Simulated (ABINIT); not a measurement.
## SnS2 (Berndtite-2T): G0W0 with ABINIT, start to end

How does a plane-wave GW calculation on SnS2 (Berndtite-2T) run from the first input to the gap?

Main program and level: ABINIT 10.8.3; PBE and many-body steps on it, plane waves.

The database entry behind the starting cell differs from later determinations by our own check (c about 0.5 % short), so it need not match the best structure at ambient conditions.

## 1. Set-up

The structure is trigonal, space group P-3m1 (No. 164). The conventional cell has a = 3.639 Å, b = 3.639 Å, c = 5.868 Å, α = 90.00°, β = 90.00°, γ = 120.00°. Nearest to Sn lie 6 S at 2.56 Å. Nearest to S lie 3 Sn at 2.56 Å. Farther neighbours and most contacts between anions are not listed.

The cell and positions come from the Crystallography Open Database and are kept as given unless a step says otherwise.

## 2. Ground state

This step: ABINIT 10.8.3; DFT, PBE with spin-orbit coupling, plane waves, norm-conserving pseudopotentials.

The ground-state density comes first.

Input file run.abi:

```
acell 3*1.0 Angstrom
rprim 
  3.639000000016 -0.000000000004 0.000000000000
  -1.819500000005 3.151466444388 0.000000000000
  0.000000000000 0.000000000000 5.868000000000
ntypat 2
znucl 50 16
natom 3
typat 1 2 2
xred 
  0.000000000000 0.000000000000 0.000000000000
  0.333333333333 0.666666666667 0.250000000000
  0.666666666667 0.333333333333 0.750000000000
pp_dirpath "pseudos"
pseudos "Sn.upf, S.upf"
ecut 38
nspinor 2
ngkpt 6 6 4
nshiftk 1
shiftk 0 0 0
kptopt 1
chksymbreak 0
nband 44
occopt 1
tolvrs 1e-10
nstep 60
prtwf 0
optforces 0
optstress 0
indata_prefix "in"
outdata_prefix "out"
tmpdata_prefix "tmp"
```

Launch:

```console
OMP_NUM_THREADS=1 mpirun -n 4 abinit run.abi > log
```

Numbers of over 12 decimals in the logs are rounded to 6 here.

The program printed:

```text
.Version 10.8.3 of ABINIT. v10.8.2 released Aug 2026.

 Symmetries : space group P-3 m 1 (#164); Bravais hP (primitive hexag.)
================================================================================
 Values of the parameters that define the memory need of the present run
     intxc =       0    ionmov =       0      iscf =       7    lmnmax =      17
     lnmax =      17     mgfft =      64  mpssoang =       5    mqgrid =    3078
     natom =       3  nloc_mem =       1    nspden =       1   nspinor =       2
    nsppol =       1      nsym =      12    n1xccc =    2501    ntypat =       2
    occopt =       1   xclevel =       2
-    mband =          44        mffmem =           1         mkmem =           6
       mpw =        5155          nfft =      102400          nkpt =          24
================================================================================
  Rough estimation (10% accuracy) of disk space for files :
================================================================================

--------------------------------------------------------------------------------
------------- Echo of variables that govern the present computation ------------
--------------------------------------------------------------------------------
 -outvars: echo values of preprocessed input variables --------
            acell      1.8897261259E+00  1.8897261259E+00  1.8897261259E+00 Bohr

      chksymbreak           0
             ecut      3.80000000E+01 Hartree
-          fftalg         312

              ixc     -101130
              kpt      0.00000000E+00  0.00000000E+00  0.00000000E+00
                       1.66666667E-01  0.00000000E+00  0.00000000E+00
                       3.33333333E-01  0.00000000E+00  0.00000000E+00
                       5.00000000E-01  0.00000000E+00  0.00000000E+00
                       1.66666667E-01  1.66666667E-01  0.00000000E+00
                       3.33333333E-01  1.66666667E-01  0.00000000E+00
                       3.33333333E-01  3.33333333E-01  0.00000000E+00
                       0.00000000E+00  0.00000000E+00  2.50000000E-01
                       1.66666667E-01  0.00000000E+00  2.50000000E-01
   [... 13 further rows ...]
                       3.33333333E-01  1.66666667E-01  5.00000000E-01
                       3.33333333E-01  3.33333333E-01  5.00000000E-01
         kptrlatt        6    0    0      0    6    0      0    0    4
          kptrlen      4.12602802E+01
P           mkmem           6
            natom           3
            nband          44
            ngfft          40      40      64
             nkpt          24
          nspinor           2
            nstep          60
             nsym          12
           ntypat           2
              occ      1.000000  1.000000  1.000000  1.000000  1.000000  1.000000
                       1.000000  1.000000  1.000000  1.000000  1.000000  1.000000
                       1.000000  1.000000  1.000000  1.000000  1.000000  1.000000
                       1.000000  1.000000  1.000000  1.000000  1.000000  1.000000
                       1.000000  1.000000  1.000000  1.000000  1.000000  1.000000
                       1.000000  1.000000  1.000000  1.000000  0.000000  0.000000
                       0.000000  0.000000  0.000000  0.000000  0.000000  0.000000
                       0.000000  0.000000
        optforces           0
        optstress           0
            prtwf           0
            rprim      3.6390000000E+00 -4.0000000000E-12  0.0000000000E+00
[...]
spgroup         164

           tolvrs      1.00000000E-10

             xred      0.0000000000E+00  0.0000000000E+00  0.0000000000E+00
[...]
znucl       50.00000   16.00000

================================================================================

 chkinp: Checking input parameters for consistency.

================================================================================
== DATASET  1 ==================================================================
-   mpi_nproc: 4, omp_nthreads: 1 (-1 if OMP is not activated)

--- !DatasetInfo
iteration_state: {dtset: 1, }
dimensions: {natom: 3, nkpt: 24, mband: 44, nsppol: 1, nspinor: 2, nspden: 1, mpw: 5155, }
cutoff_energies: {ecut:  38.0, pawecutdg:  -1.0, }
electrons: {nelect:   3.40000000E+01, charge:   0.00000000E+00, occopt:   1.00000000E+00, tsmear:   1.00000000E-02, }

 Real(R)+Recip(G) space primitive vectors, cartesian coordinates (Bohr,Bohr^-1):
 R(1)=  6.8767134  0.0000000  0.0000000  G(1)=  0.1454183  0.0839573  0.0000000
 R(2)= -3.4383567  5.9554085  0.0000000  G(2)=  0.0000000  0.1679146  0.0000000
 R(3)=  0.0000000  0.0000000 11.0889129  G(3)=  0.0000000  0.0000000  0.0901802
 Unit cell volume ucvol=  4.5413131E+02 bohr^3
 Angles (23,13,12)=  9.00000000E+01  9.00000000E+01  1.20000000E+02 degrees

 getcut: wavevector=  0.0000  0.0000  0.0000  ngfft=  40  40  64
         ecut(hartree)=     38.000   => boxcut(ratio)=   2.07986

--- Pseudopotential description ------------------------------------------------
- Sn Generated using ONCVPSP code by D. R. Hamann
- 50.00000  22.00000  180506                  znucl, zion, pspdat
12 -101130 2 -1 1668                          pspcod,pspxc,lmax,lloc,mmax
     nproj     2     4     3     0
     spin-orbit psp
        nprojso     4     4     0
  pspatm : epsatm=   27.32337284
         --- l  ekb(1:nproj) -->
[...]
1    4.026533   -0.265618   -0.003545    0.000274
             2   -2.337209   -0.597339   -0.000037
  spin-orbit 1    0.545900   -0.136511    0.026545   -0.002101
  spin-orbit 2    0.062527    0.018109   -0.000638   -0.000024
 pspatm: atomic psp has been read  and splines computed

- S Generated using ONCVPSP code by D. R. Hamann
- 16.00000   6.00000  180416                  znucl, zion, pspdat
12 -101130 2 -1 1146                          pspcod,pspxc,lmax,lloc,mmax
     nproj     2     3     2     0
     spin-orbit psp
        nprojso     3     3     0
  pspatm : epsatm=    9.02154350
         --- l  ekb(1:nproj) -->
[...]
1    3.228904    0.888476    0.000329
[...]
spin-orbit 1    0.096764   -0.027776    0.009511
  spin-orbit 2    0.001615    0.000361   -0.000189
 pspatm: atomic psp has been read  and splines computed

   1.54245963E+03                                ecore*ucvol(ha*bohr**3)
--------------------------------------------------------------------------------

_setup2: Arith. and geom. avg. npw (full set) are    5081.979    5081.955

================================================================================

--- !BeginCycle
iteration_state: {dtset: 1, }
solver: {iscf: 7, nstep: 60, nline: 4, wfoptalg: 0, }
tolerances: {tolvrs: 1.00E-10, }

     iter   Etot(hartree)      deltaE(h)  residm     vres2
 ETOT  1  -243.06784250097    -2.431E+02 3.637E-01 3.364E+02
 ETOT  2  -243.63685471152    -5.690E-01 2.120E-02 7.995E+01
 ETOT  3  -243.64474546782    -7.891E-03 2.394E-03 1.773E+00
 ETOT  4  -243.64483718476    -9.172E-05 3.823E-04 1.196E-01
 ETOT  5  -243.64484551382    -8.329E-06 3.970E-04 2.692E-02
 ETOT  6  -243.64485160524    -6.091E-06 2.795E-04 3.188E-03
 ETOT  7  -243.64485180423    -1.990E-07 2.656E-04 6.383E-05
 ETOT  8  -243.64485180577    -1.540E-09 2.014E-04 3.547E-05
 ETOT  9  -243.64485180774    -1.967E-09 1.675E-04 1.510E-07
 ETOT 10  -243.64485180777    -3.192E-11 1.438E-04 5.368E-09
 ETOT 11  -243.64485180774     2.768E-11 8.918E-05 1.770E-10
 ETOT 12  -243.64485180776    -1.515E-11 1.040E-04 5.357E-12

 At SCF step   12       vres2   =  5.36E-12 < tolvrs=  1.00E-10 =>converged.

--- !ResultsGS
iteration_state: {dtset: 1, }
comment   : Summary of ground state results
lattice_vectors:
- [  6.8767134,  -0.0000000,   0.0000000, ]
- [ -3.4383567,   5.9554085,   0.0000000, ]
- [  0.0000000,   0.0000000,  11.0889129, ]
lattice_lengths: [   6.87671,    6.87671,   11.08891, ]
lattice_angles: [ 90.000,  90.000, 120.000, ] # degrees, (23, 13, 12)
lattice_volume:   4.5413131E+02
convergence: {deltae: -1.515E-11, res2:  5.357E-12, residm:  1.040E-04, diffor:  0.000E+00, }
etotal    :  -2.43644852E+02
entropy   :   0.00000000E+00
fermie    :   1.79076928E-01
cartesian_stress_tensor: null
pressure_GPa: null
xred      :
- [  0.0000E+00,   0.0000E+00,   0.0000E+00, Sn]
- [  3.3333E-01,   6.6667E-01,   2.5000E-01,  S]
- [  6.6667E-01,   3.3333E-01,   7.5000E-01,  S]
cartesian_forces: null
force_length_stats: {min: null, max: null, mean: null, }

 Integrated electronic density in atomic spheres:
 ------------------------------------------------
 Atom  Sphere_radius  Integrated_density
[...]
2        2.00000          3.88012595
    3        2.00000          3.88012595
================================================================================

 ----iterations are completed or convergence reached----

 Mean square residual over all n,k,spin=   17.299E-08; max=  10.396E-05
 reduced coordinates (array xred) for    3 atoms
       0.000000000000      0.000000000000      0.000000000000
       0.333333333333      0.666666666667      0.250000000000
       0.666666666667      0.333333333333      0.750000000000
 rms dE/dt=  0.0000E+00; max dE/dt=  0.0000E+00; dE/dt below (all hartree)
    1       0.000000000000      0.000000000000      0.000000000000
    2       0.000000000000      0.000000000000      0.000000000000
    3       0.000000000000      0.000000000000      0.000000000000

 cartesian coordinates (angstrom) at end:
    1      0.000000     0.000000     0.000000
    2      2e-12     2.100978     1.467000
    3      1.819500     1.050489     4.401000
 length scales=  1.889726125908  1.889726125908  1.889726125908 bohr
              =  1.000000000000  1.000000000000  1.000000000000 angstroms
 prteigrs : about to open file out_EIG
 Fermi (or HOMO) energy (hartree) =   0.17908   Average Vxc (hartree)=  -0.36263
 Eigenvalues (hartree) for nkpt=  24  k points:
 kpt#   1, nband= 44, wtk=  0.00694, kpt=  0.0000  0.0000  0.0000 (reduced coord)
  -4.55793   -4.55793   -3.12657   -3.12657   -2.84855   -2.84855   -2.84840   -2.84840
  -0.61384   -0.61384   -0.61265   -0.61265   -0.57660   -0.57660   -0.57479   -0.57479
  -0.57456   -0.57456   -0.33137   -0.33137   -0.25462   -0.25462   -0.02955   -0.02955
   0.15140    0.15140    0.15721    0.15721    0.16383    0.16383    0.16548    0.16548
   0.17908    0.17908    0.25133    0.25133    0.31191    0.31191    0.37147    0.37147
   0.38574    0.38574    0.50577    0.50577
 prteigrs : prtvol=0 or 1, do not print more k-points.

--- !EnergyTerms
iteration_state     : {dtset: 1, }
comment             : Components of total free energy in Hartree
kinetic             :  8.49367885006544E+01
hartree             :  1.00339399394745E+02
xc                  : -3.34138168526338E+01
Ewald energy        : -1.11605022302957E+02
psp_core            :  3.39650577671493E+00
local_psp           : -2.84235728710054E+02
non_local_psp       : -3.06297761422739E+00
total_energy        : -2.43644851807758E+02
total_energy_eV     : -6.62991416938571E+03
band_energy         : -3.27449663931911E+01

== END DATASET(S) ==============================================================
================================================================================

 -outvars: echo values of variables after computation  --------
           etotal     -2.4364485181E+02
            nband          44
             nkpt          24
          spgroup         164
 [... the other variables as echoed above ...]

 Calculation completed.
```

It took 2.9 min on 4 MPI ranks of Arm Neoverse V1, shared host; peak memory 0.52 GiB.

This step gave:

| Item | Value |
| --- | --- |
| total energy | -6629.9142 eV |
| gap | 1.459 eV |
| k of the valence top | 0, 0, 0 |
| k of the conduction bottom | 0.5, 0, 0.25 |
| least direct gap | 1.949 eV |

The gap is indirect, with the least direct gap 0.49 eV higher.

(Continued in part 2 of 3.)

[Paths, hosts, dates, memory and timing lines, banners, echoed tables and standing remarks are left out of the program output.]

[Logs are printed without paths, hosts, clocks, repeated set-up lines and the standing remarks that a program may print on its own settings, such as how far it seeks lower states.]

[Runs of the session that timed out or met a known fault of the program may be left out.]

[Hosts, paths, dates, database ids (printed as entryN), source tags and the programs' standing remarks are cut or masked in the printed files.]

[G0W0 gaps are taken among the corrected bands and points alone; a level outside them can change the order at an edge.]

[Where the unnamed code stands beside ABINIT at settings called matched, ABINIT's density can come from a denser mesh and the files from another edition; pairs whose starting gaps differed by over 0.03 eV were left out, so agreement reads better than it is.]
